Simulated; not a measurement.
An input for the program (As2O3 (layers cut from the bulk crystal)):

```yaml
crystal:
  lattice:
    - [8.1980617427, 0.0, 0.0]
    - [0.0, 4.6331604154, 0.0]
    - [0.0, 0.0, 27.5]
  atoms:
    - { symbol: As, position: [0.9488585747, 0.2116722287, 0.4605879361] }
    - { symbol: O, position: [0.1648331314, 0.1516713201, 0.4609818507] }
    - { symbol: O, position: [0.8767442571, 0.8543001916, 0.4772318973] }
    - { symbol: As, position: [0.5269212276, 0.6654446522, 0.4830646808] }
    - { symbol: O, position: [0.4713714786, 0.0441316074, 0.4865871323] }
    - { symbol: O, position: [0.3421023774, 0.5441316074, 0.5134128677] }
    - { symbol: As, position: [0.2865526284, 0.1654446522, 0.5169353192] }
    - { symbol: O, position: [0.9367295989, 0.3543001916, 0.5227681027] }
    - { symbol: O, position: [0.6486407246, 0.6516713201, 0.5390181493] }
    - { symbol: As, position: [0.8646152813, 0.7116722287, 0.5394120639] }
  periodic: [true, true, false]
kpoints:
  mp_grid: { grid: [2, 4, 1] }
hamiltonian:
  xc: pbe
  pseudopotentials: { kind: paw, paw: { folder: soft_1 } }
scf:
  occupations: { method: fixed }
gw:
  n_empty_bands: 117
  ecut_chi: 13.5
  qp_bands: [v3, c3]
  qp_kpoints: band_edges
  screening: { model: contour_deformation }
```

```sh
dft run input.yaml --threads 4 --pin off --max-ram 17510MiB --backend cpu --events-out ev --progress --plain --runs-dir out
```

Question: How long will it take on 4 threads of Arm Neoverse V1, shared host, and how much memory?

It took 82 s; on shared hardware allow 41 s to 2.7 min. Peak host memory was 3.3 GiB. The sizes that set the cost: 20439 plane waves a state, 6 irreducible k points, 165 bands summed, 123 plane waves in the screening and 10 SCF cycles.

The screening grows as filled bands × empty bands × pairs of k points, times the square of the screening basis for the matrix.

[Paths, hosts, dates, memory and timing lines, banners, echoed tables and standing remarks are left out of the program output.]

[Logs are printed without paths, hosts, clocks, repeated set-up lines and the standing remarks that a program may print on its own settings, such as how far it seeks lower states.]

[Runs of the session that timed out or met a known fault of the program may be left out.]

[Cells called generated may have been cut or substituted from an entry of the Crystallography Open Database or the Materials Project.]

[Hosts, paths, dates, database ids (printed as entryN), source tags and the programs' standing remarks are cut or masked in the printed files.]
